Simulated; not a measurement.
## The vacancy V_F in CsHgF3 (Pm-3m) at charge −1

Wanted: the geometry of V_F at charge −1 in CsHgF3 (Pm-3m), and the states that it brings. We take a cell of 40 host atoms with 1 F taken out.

Program: an electronic-structure code. Level of theory: plane-wave PAW DFT, PBEsol and LDA; relaxation and single points of a defect supercell at fixed charge in a uniform background. Results are calculated unless marked as measured.

**1. Starting point**

The cell holds 39 atoms: 8 Cs, 8 Hg and 23 F. Its edges and angles: a = 9.143 Å, b = 9.143 Å, c = 9.143 Å, α = 90.0°, β = 90.0°, γ = 90.0°. It derives from CsHgF3 (space group Pm-3m). Nearest the centre at fractional (0.250, 0.500, 0.250): Hg2 at 2.29 Å, Hg12 at 2.29 Å, F13 at 3.23 Å, F3 at 3.23 Å, F9 at 3.23 Å, Cs11 at 3.23 Å, F4 at 3.23 Å, Cs15 at 3.23 Å. The cell carries charge −1.

Coordinates:

```xyz
39
Lattice="9.1429 0.0000 0.0000 0.0000 9.1429 0.0000 0.0000 0.0000 9.1429" Properties=species:S:1:pos:R:3 pbc="T T T"
Cs    0.0000    0.0000    0.0000
Hg    2.2857    2.2857    2.2857
F     0.0000    2.2857    2.2857
F     2.2857    2.2857    0.0000
F     2.2857    0.0000    2.2857
Cs    0.0000    0.0000    4.5715
Hg    2.2857    2.2857    6.8572
F     0.0000    2.2857    6.8572
F     2.2857    2.2857    4.5715
F     2.2857    0.0000    6.8572
Cs    0.0000    4.5715    0.0000
Hg    2.2857    6.8572    2.2857
F     0.0000    6.8572    2.2857
F     2.2857    6.8572    0.0000
Cs    0.0000    4.5715    4.5715
Hg    2.2857    6.8572    6.8572
F     0.0000    6.8572    6.8572
F     2.2857    6.8572    4.5715
F     2.2857    4.5715    6.8572
Cs    4.5715    0.0000    0.0000
Hg    6.8572    2.2857    2.2857
F     4.5715    2.2857    2.2857
F     6.8572    2.2857    0.0000
F     6.8572    0.0000    2.2857
Cs    4.5715    0.0000    4.5715
Hg    6.8572    2.2857    6.8572
F     4.5715    2.2857    6.8572
F     6.8572    2.2857    4.5715
F     6.8572    0.0000    6.8572
Cs    4.5715    4.5715    0.0000
Hg    6.8572    6.8572    2.2857
F     4.5715    6.8572    2.2857
F     6.8572    6.8572    0.0000
F     6.8572    4.5715    2.2857
Cs    4.5715    4.5715    4.5715
Hg    6.8572    6.8572    6.8572
F     4.5715    6.8572    6.8572
F     6.8572    6.8572    4.5715
F     6.8572    4.5715    6.8572
```

Screening for the image-charge correction: ε∞ = 3.33, ε0 = 15.26, computed on the host (DFPT, PBEsol).

The cell's shortest repeat is 9.1 Å.

**2. Geometry, PBEsol**

The atoms start from small random displacements, which break the site symmetry. Forces are taken at the zone centre alone. The cell holds 1 electron more than the neutral one, with a uniform background that keeps it neutral on the whole.

Contents of qm1.relax/input.yaml:

```yaml
crystal:
  lattice:
    - [4.57145785, 0.0, 0.0]
    - [0.0, 4.57145785, 0.0]
    - [0.0, 0.0, 4.57145785]
  atoms:
    - { symbol: Cs, position: [0.0, 0.0, 0.0] }
    - { symbol: Hg, position: [0.5, 0.5, 0.5] }
    - { symbol: F, position: [0.0, 0.5, 0.5] }
    - { symbol: F, position: [0.5, 0.5, 0.0] }
    - { symbol: F, position: [0.5, 0.0, 0.5] }
  supercell: [2, 2, 2]
  defects: [{ vacancy: 14 }]
total_charge: -1
basis:
  ecutwfc: 420
  xc_grid: 2
hamiltonian:
  xc: pbesol
kpoints:
  mp_grid: { grid: [1, 1, 1] }
scf:
  occupations: { method: fixed }
  max_iter: 80
output:
  forces: true
  charged_corrections: { epsilon: 3.33, static_epsilon: 15.26 }
relax:
  f_tol: 0.02
  max_steps: 80
  random_displacement: { seed: 1327 }
checkpoint:
  write: "../qm1.relax.run"
  compress: false
  write_wavefunctions: true
  write_every: 100000
```

The run is started by

```sh
$ dft run input.yaml --threads 4 --pin off --max-ram 6594MiB --backend cpu --events-out ev --progress --plain --runs-dir out
```

Numbers of over 12 decimals in the logs are rounded to 6 here.

Log:

```text
[... repeated set-up lines and file paths are left out, and long positions are rounded to six places ...]
Engine: dft, aarch64-unknown-linux-gnu
Pseudopotentials: kind: paw
Pseudopotential: Cs, paw, valence charge 9, recommended cutoff 420 eV (normal), Cs.paw
Pseudopotential: Hg, paw, valence charge 20, recommended cutoff 420 eV (normal), Hg.paw
Pseudopotential: F, paw, valence charge 7, recommended cutoff 420 eV (normal), F.paw
Functional definition: PBEsol
  exchange = pbesol_x
  correlation = pbesol_c
Crystal: 39 atoms, lattice volume = 764.283 Å³
Basis set: ecut = 420 eV, 14939 PW (Γ), exchange–correlation on 128×128×128 points (8 copies of the dense FFT grid, shifted against one another)
Bands: 237, of which v1, the nominal top of the filled ones, is band 197 counted from 1 (196 counted from 0)
Symmetry: 1 space group operations
k-points: 1
Non-local potential: Cs, projectors of the file, l = 0: 3, l = 1: 2, l = 2: 2, l = 3: 2
Non-local potential: Hg, projectors of the file, l = 0: 3, l = 1: 2, l = 2: 2, l = 3: 1
Non-local potential: F, projectors of the file, l = 0: 2, l = 1: 2, l = 2: 1
PAW form: soft (Blöchl's): semilocal exchange-correlation on the pseudo side does not see the compensation charge
PAW frozen core: Cs, regenerated for the run's functional, and the local potential with it (the file was generated under x = pbe(κ = 0.804, μ = 0.219515), c = pbe(β = 0.066725))
PAW frozen core: Hg, regenerated for the run's functional, and the local potential with it (the file was generated under x = pbe(κ = 0.804, μ = 0.219515), c = pbe(β = 0.066725))
PAW frozen core: F, regenerated for the run's functional, and the local potential with it (the file was generated under x = pbe(κ = 0.804, μ = 0.219515), c = pbe(β = 0.066725))
PAW one-centre angular grid: Cs, 194 points (default); XC on 64 Gauss nodes
PAW one-centre angular grid: Hg, 590 points (default); XC on 64 Gauss nodes
PAW one-centre angular grid: F, 110 points (default); XC on 64 Gauss nodes
Initial density: superposition of atomic densities (neutral atoms scaled as one to the charged cell's electrons: chi_scale 0, normalization atom), corrected by the library's trained network
Initial wavefunctions: pseudopotential atomic-orbital guess
Functional: x = pbesol(κ = 0.804, μ = 0.123457), c = pbesol(β = 0.046)
SCF iter   1: F=—  HF=-172448.646735 eV  |F-HF|=—  |Δ(HF+E_count)|=         —  Δρ=2.33e-2  dr2=2.93e0  ethr=1.77e-3  ⟨swp⟩=5.0  Hψ=707  notcnv=0  defer=37
preconditioner: auto → Resta (q_TF=auto, 2.443 Å⁻¹)  ε∞=4.2  [insulator: Δε(μ)=1.993 eV  Ē_g=13.698 eV  n_scr=178 (ndim 8)  ℏωp=24.4 eV  f_vac=0.072  ε∞_Penn≈4.2]
SCF iter   2: F=—  HF=-172447.832541 eV  |F-HF|=—  |Δ(HF+E_count)|=   8.14e-1  Δρ=6.23e-3  dr2=1.42e-1  ethr=7.43e-4  ⟨swp⟩=2.0  Hψ=431  notcnv=0  defer=37
SCF iter   3: F=—  HF=-172447.806172 eV  |F-HF|=—  |Δ(HF+E_count)|=   2.64e-2  Δρ=2.08e-3  dr2=2.43e-2  ethr=3.62e-5  ⟨swp⟩=2.0  Hψ=369  notcnv=0  defer=38
SCF iter   4: F=—  HF=-172447.807928 eV  |F-HF|=—  |Δ(HF+E_count)|=   1.76e-3  Δρ=8.64e-4  dr2=4.22e-3  ethr=6.18e-6  ⟨swp⟩=3.0  Hψ=402  notcnv=0  defer=38
SCF iter   5: F=—  HF=-172447.810427 eV  |F-HF|=—  |Δ(HF+E_count)|=   2.50e-3  Δρ=5.17e-4  dr2=1.41e-3  ethr=1.07e-6  ⟨swp⟩=2.0  Hψ=394  notcnv=0  defer=38
SCF iter   6: F=—  HF=-172447.810225 eV  |F-HF|=—  |Δ(HF+E_count)|=   2.02e-4  Δρ=9.56e-5  dr2=6.67e-5  ethr=3.58e-7  ⟨swp⟩=2.0  Hψ=357  notcnv=0  defer=38
SCF iter   7: F=-172447.810301 eV  HF=-172447.810304 eV  |F-HF|=2.93e-6  |Δ(HF+E_count)|=   7.90e-5  Δρ=3.66e-5  dr2=8.27e-6  ethr=2.54e-9  ⟨swp⟩=4.0  Hψ=777  notcnv=0
SCF 1 converged in 7 iterations: F = -172447.810301 eV  dr2 = 8.27e-6
  greatest PAW one-centre occupation: 1.000 electrons in one spin orbital (limit 2), on the Hg atom at site 1 (counted from 0), in its partial waves of l = 0
relax step   1: F+E_penalty+E_count = -172447.81030131 eV  Δ(F+E_penalty+E_count) = +0.000e0 eV  max|allowed force component| = 8.089e-1 eV/Å  Δτ_max = 0.0000 Å  (7 SCF iters, dr2 threshold 1.00e-5 eV, accepted)
[... the SCF cycles and remarks between the steps are left out from here to the last step ...]
relax step   2: F+E_penalty+E_count = -172448.22292368 eV  Δ(F+E_penalty+E_count) = -4.126e-1 eV  max|allowed force component| = 4.057e-1 eV/Å  Δτ_max = 0.1949 Å  (7 SCF iters, dr2 threshold 4.09e-5 eV, accepted)
relax step   3: F+E_penalty+E_count = -172448.31813260 eV  Δ(F+E_penalty+E_count) = -9.521e-2 eV  max|allowed force component| = 3.755e-2 eV/Å  Δτ_max = 0.0903 Å  (7 SCF iters, dr2 threshold 1.03e-5 eV, accepted)
SCF iter   1: F=—  HF=-172448.330928 eV  |F-HF|=—  |Δ(HF+E_count)|=         —  Δρ=2.72e-3  dr2=2.68e-2  ethr=6.31e-5  ⟨swp⟩=4.0  Hψ=430  notcnv=0  defer=38
SCF iter   2: F=—  HF=-172448.322337 eV  |F-HF|=—  |Δ(HF+E_count)|=   8.59e-3  Δρ=1.21e-3  dr2=5.49e-3  ethr=6.81e-6  ⟨swp⟩=2.0  Hψ=326  notcnv=0  defer=38
SCF iter   3: F=—  HF=-172448.320474 eV  |F-HF|=—  |Δ(HF+E_count)|=   1.86e-3  Δρ=2.63e-4  dr2=2.97e-4  ethr=1.39e-6  ⟨swp⟩=2.0  Hψ=370  notcnv=0  defer=38
SCF iter   4: F=—  HF=-172448.320460 eV  |F-HF|=—  |Δ(HF+E_count)|=   1.40e-5  Δρ=1.09e-4  dr2=4.29e-5  ethr=7.53e-8  ⟨swp⟩=2.0  Hψ=368  notcnv=0  defer=34
SCF iter   5: F=—  HF=-172448.321238 eV  |F-HF|=—  |Δ(HF+E_count)|=   7.78e-4  Δρ=3.13e-5  dr2=6.09e-6  ethr=1.09e-8  ⟨swp⟩=2.0  Hψ=368  notcnv=0  defer=34
SCF iter   6: F=—  HF=-172448.321238 eV  |F-HF|=—  |Δ(HF+E_count)|=   5.05e-8  Δρ=1.25e-5  dr2=1.41e-6  ethr=1.55e-9  ⟨swp⟩=2.0  Hψ=349  notcnv=0  defer=34
SCF iter   7: F=—  HF=-172448.321238 eV  |F-HF|=—  |Δ(HF+E_count)|=   3.80e-8  Δρ=7.00e-6  dr2=3.28e-7  ethr=3.58e-10  ⟨swp⟩=2.0  Hψ=360  notcnv=0  defer=34
SCF iter   8: F=-172448.321238 eV  HF=-172448.321238 eV  |F-HF|=6.17e-9  |Δ(HF+E_count)|=   6.56e-8  Δρ=2.10e-6  dr2=3.05e-8  ethr=2.54e-11  ⟨swp⟩=4.0  Hψ=765  notcnv=0
SCF 4 converged in 8 iterations: F = -172448.321238 eV  dr2 = 3.05e-8
relax step   4: F+E_penalty+E_count = -172448.32123805 eV  Δ(F+E_penalty+E_count) = -3.105e-3 eV  max|allowed force component| = 4.434e-3 eV/Å  Δτ_max = 0.0216 Å  (8 SCF iters, accepted)
NSCF: frozen V_eff on 1 k-points
the band table was solved once a step of the walk had ended and its energy, with any forces and stress, was formed, with the checks that follow a solve (983 applications of the Hamiltonian). They found nothing against the state; [...]
SCF converged after 8 iterations
Free energy (F): -172448.321238 eV
Harris-Foulkes:  -172448.321238 eV  (|F-HF|=6.17e-9)
Internal energy: -172448.321238 eV  (E = F + TS)
E sigma→0 (E₀):  -172448.321238 eV
Fermi energy:    5.965677 eV
--- Per-component energies (eV) ---
  E_band       = -4822.916571
  E_kinetic    = 10703.252585
  E_local      = -45837.741806  (includes V_loc(G=0)·N_el)
  E_nonlocal   = 2585.532957
  E_hartree    = 19194.817455
  E_xc         = -4941.719853
  E_vxc        = -5434.959529  (∫ρ·V_xc dr)
  E_paw        = -122726.172540  (= ΣΔE_a)
  E_vpaw       = -5228.681294  (= ΣTr[D̂ρ^β])
  E_aug_tail   = 0.053901  (compensation charges beyond the density's cutoff)
  E_ewald      = -31431.102608
  E_core_change = 4.758671  (= ΣΔE_core)
  E_smearing   = -0.000000  (= −TS)
  E_closure    = -0.000000  (closes the sum)
  E_deformation_potential = -13.876952  (in the stress; not in F)
  Σ components = -172448.321238   (vs F -172448.321238, Δ=0.00e0)
--- Forces (eV/Å), atoms counted from 1 ---
  atom   1  Cs    -0.00033310    -0.00001241     0.00027472
  atom   2  Hg     0.00027832    -0.00087990    -0.00081138
  atom   3  F      0.00003357     0.00076980    -0.00061393
  atom   4  F      0.00002064     0.00169519     0.00021150
  atom   5  F     -0.00049116     0.00324755     0.00063736
  atom   6  Cs     0.00130386    -0.00030961    -0.00035485
  atom   7  Hg     0.00073473    -0.00170890    -0.00130892
  atom   8  F     -0.00170998    -0.00032854    -0.00053035
  atom   9  F     -0.00112863     0.00166688     0.00022602
  atom  10  F     -0.00045111     0.00443942     0.00212299
  atom  11  Cs     0.00010505    -0.00118300     0.00018603
  atom  12  Hg     0.00051022    -0.00428057     0.00004430
  atom  13  F     -0.00115592    -0.00147933     0.00101898
  atom  14  F     -0.00146525     0.00016807    -0.00068309
  atom  15  Cs    -0.00099829     0.00277783     0.00168504
  atom  16  Hg     0.00138323     0.00038448    -0.00122978
  atom  17  F     -0.00193501     0.00001428    -0.00044721
  atom  18  F      0.00130247     0.00051666     0.00281965
  atom  19  F      0.00141656    -0.00229831    -0.00125351
  atom  20  Cs     0.00091668     0.00252445     0.00130212
  atom  21  Hg    -0.00126414    -0.00237254    -0.00043706
  atom  22  F     -0.00093512     0.00051783    -0.00032416
  atom  23  F     -0.00146618    -0.00126785    -0.00063070
  atom  24  F      0.00224819     0.00230319    -0.00043969
  atom  25  Cs    -0.00082504    -0.00077598    -0.00143137
  atom  26  Hg     0.00028333    -0.00125918     0.00009660
  atom  27  F      0.00184037    -0.00072139    -0.00091489
  atom  28  F     -0.00067381    -0.00131300     0.00088491
  atom  29  F      0.00098138    -0.00057438    -0.00047643
  atom  30  Cs    -0.00026821     0.00131799    -0.00272740
  atom  31  Hg    -0.00098053    -0.00052463     0.00094996
  atom  32  F      0.00108942     0.00002789    -0.00094015
  atom  33  F     -0.00038484    -0.00009009     0.00077725
  atom  34  F     -0.00152689    -0.00362552     0.00015483
  atom  35  Cs     0.00224821     0.00155668     0.00124052
  atom  36  Hg     0.00072873     0.00006458     0.00002492
  atom  37  F      0.00182426     0.00211959    -0.00048145
  atom  38  F     -0.00025873     0.00113699     0.00122713
  atom  39  F     -0.00118548    -0.00201966     0.00009576
  max |Σ_I F_I| component: 2.25e-4 eV/Å
--- Charged-cell corrections in eV (Makov–Payne, q = -1.000 e, ε = 15.260) ---
  F (periodic)     = -172448.321238  (uncorrected; the corrections below are reported, never added to it)
  E_corr1          = +0.146416  (monopole, q²α_M/2εL)
  F Makov-Payne    = -172448.174822  (F + E_corr1; no measured alignment; for a localised charge, not one spread in a band: unchecked)
  no potential alignment in this run, which stands beside a crystal: run the host's input off dft write-host-input, and read the two finished runs by dft place-levels (neither reads a slab, a wire or a sheet, whose cell leaves a vacuum)
--- Band table (eV) ---
  k-point 0: bands = ["-106.9353", "-106.9336", "-106.6164", "-106.6162", [... 229 left out ...] "14.4128", "14.5774", "14.5792", "14.6225"]
--- Relaxed structure (4 steps of the walk, 4 accepted, 0 SCFs on fresh bases) ---
  F+E_penalty+E_count = -172448.32123805 eV   max|allowed force component| = 4.434e-3 eV/Å
  atoms:
    - { symbol: Cs, position: [0.001431, -0.000462, -0.000521] }
    - { symbol: Hg, position: [0.251837, 0.257608, 0.249792] }
    - { symbol: F, position: [0.005562, 0.266869, 0.250120] }
    - { symbol: F, position: [0.251386, 0.266726, 0.003530] }
    - { symbol: F, position: [0.252513, -0.000576, 0.249810] }
    - { symbol: Cs, position: [0.001289, -0.000538, 0.499900] }
    - { symbol: Hg, position: [0.251603, 0.250144, 0.749795] }
    - { symbol: F, position: [0.002225, 0.245795, 0.749492] }
    - { symbol: F, position: [0.252126, 0.267152, 0.496048] }
    - { symbol: F, position: [0.252151, -0.000836, 0.749034] }
    - { symbol: Cs, position: [-0.007461, 0.499669, -0.009548] }
    - { symbol: Hg, position: [0.251695, 0.741436, 0.249617] }
    - { symbol: F, position: [0.005457, 0.732659, 0.248951] }
    - { symbol: F, position: [0.252298, 0.731738, 0.003407] }
    - { symbol: Cs, position: [-0.007504, 0.499284, 0.508718] }
    - { symbol: Hg, position: [0.251513, 0.748407, 0.749566] }
    - { symbol: F, position: [0.002147, 0.753220, 0.750100] }
    - { symbol: F, position: [0.250915, 0.730858, 0.495753] }
    - { symbol: F, position: [0.250708, 0.499349, 0.750142] }
    - { symbol: Cs, position: [0.501749, -0.000842, -0.000735] }
    - { symbol: Hg, position: [0.751775, 0.250541, 0.249721] }
    - { symbol: F, position: [0.498077, 0.268035, 0.249549] }
    - { symbol: F, position: [0.752276, 0.246608, 0.000322] }
    - { symbol: F, position: [0.750797, -0.000388, 0.249788] }
    - { symbol: Cs, position: [0.501966, -0.000394, 0.500051] }
    - { symbol: Hg, position: [0.751633, 0.247949, 0.749755] }
    - { symbol: F, position: [0.501018, 0.247007, 0.750233] }
    - { symbol: F, position: [0.751530, 0.246727, 0.499154] }
    - { symbol: F, position: [0.750656, -0.000421, 0.749556] }
    - { symbol: Cs, position: [0.510986, 0.499349, -0.009330] }
    - { symbol: Hg, position: [0.751619, 0.748840, 0.249573] }
    - { symbol: F, position: [0.497874, 0.730988, 0.250169] }
    - { symbol: F, position: [0.751248, 0.752818, 0.000136] }
    - { symbol: F, position: [0.752562, 0.499768, 0.249499] }
    - { symbol: Cs, position: [0.510764, 0.499391, 0.508924] }
    - { symbol: Hg, position: [0.751547, 0.751237, 0.749564] }
    - { symbol: F, position: [0.500924, 0.751623, 0.749229] }
    - { symbol: F, position: [0.752102, 0.752450, 0.498998] }
    - { symbol: F, position: [0.752225, 0.499626, 0.749727] }
```

The job ended after 15 s (4 threads of Arm Neoverse V2, shared host; peak memory 0.91 GiB).

The steps of the relaxation:

```csv
step,energy less that of the first step (eV),largest force component (eV/Å)
1,0.0000,0.8089
2,-0.4126,0.4057
3,-0.5078,0.0375
4,-0.5109,0.0044
```

The atoms that moved most (Å, from the sites as typed, ahead of the random displacement, the mean shift of all atoms taken out):

| atom | dx | dy | dz | length |
| --- | --- | --- | --- | --- |
| F18 | -0.007 | -0.170 | -0.036 | 0.174 |
| F22 | -0.033 | 0.170 | -0.001 | 0.173 |
| F32 | -0.035 | -0.169 | 0.004 | 0.173 |
| F14 | 0.006 | -0.162 | 0.034 | 0.166 |
| F9 | 0.004 | 0.162 | -0.033 | 0.165 |
| F3 | 0.036 | 0.159 | 0.004 | 0.163 |
| F4 | -0.003 | 0.158 | 0.035 | 0.162 |
| F13 | 0.035 | -0.154 | -0.007 | 0.158 |

Final coordinates:

```xyz
39
Lattice="9.1429 0.0000 0.0000 0.0000 9.1429 0.0000 0.0000 0.0000 9.1429" Properties=species:S:1:pos:R:3 pbc="T T T"
Cs    0.0131   -0.0042   -0.0048
Hg    2.3025    2.3553    2.2838
F     0.0509    2.4400    2.2868
F     2.2984    2.4387    0.0323
F     2.3087   -0.0053    2.2840
Cs    0.0118   -0.0049    4.5705
Hg    2.3004    2.2870    6.8553
F     0.0203    2.2473    6.8525
F     2.3052    2.4425    4.5353
F     2.3054   -0.0076    6.8484
Cs   -0.0682    4.5684   -0.0873
Hg    2.3012    6.7789    2.2822
F     0.0499    6.6986    2.2761
F     2.3067    6.6902    0.0311
Cs   -0.0686    4.5649    4.6512
Hg    2.2996    6.8426    6.8532
F     0.0196    6.8866    6.8581
F     2.2941    6.6822    4.5326
F     2.2922    4.5655    6.8585
Cs    4.5875   -0.0077   -0.0067
Hg    6.8734    2.2907    2.2832
F     4.5539    2.4506    2.2816
F     6.8780    2.2547    0.0029
F     6.8645   -0.0035    2.2838
Cs    4.5894   -0.0036    4.5719
Hg    6.8721    2.2670    6.8549
F     4.5808    2.2584    6.8593
F     6.8712    2.2558    4.5637
F     6.8632   -0.0038    6.8531
Cs    4.6719    4.5655   -0.0853
Hg    6.8720    6.8466    2.2818
F     4.5520    6.6834    2.2873
F     6.8686    6.8829    0.0012
F     6.8806    4.5693    2.2811
Cs    4.6699    4.5659    4.6531
Hg    6.8713    6.8685    6.8532
F     4.5799    6.8720    6.8501
F     6.8764    6.8796    4.5623
F     6.8775    4.5680    6.8547
```

The largest force component ends at 0.0044 eV/Å, within the tolerance of 0.02 eV/Å. The energy fell by 0.51 eV, counted from the randomly displaced start.

Neighbours of the ideal centre at the end:

```csv
atom,distance (Å)
Hg12,2.207
Hg2,2.216
F18,3.083
F13,3.086
F3,3.088
F14,3.094
F9,3.097
F32,3.098
F4,3.103
F22,3.105
```

(Continued in part 2 of 2.)

[Logs are printed without paths, hosts, clocks, repeated set-up lines and the standing remarks that a program may print on its own settings, such as how far it seeks lower states.]

[Hosts, paths, dates, database ids (printed as entryN), source tags and the programs' standing remarks are cut or masked in the printed files.]

[A defect's name tells the site on which it was built; relaxed atoms can leave that site.]

[For some hosts the program warned that the k-mesh of the response run may be too coarse for force constants and the static dielectric constant; such warnings are not shown here.]
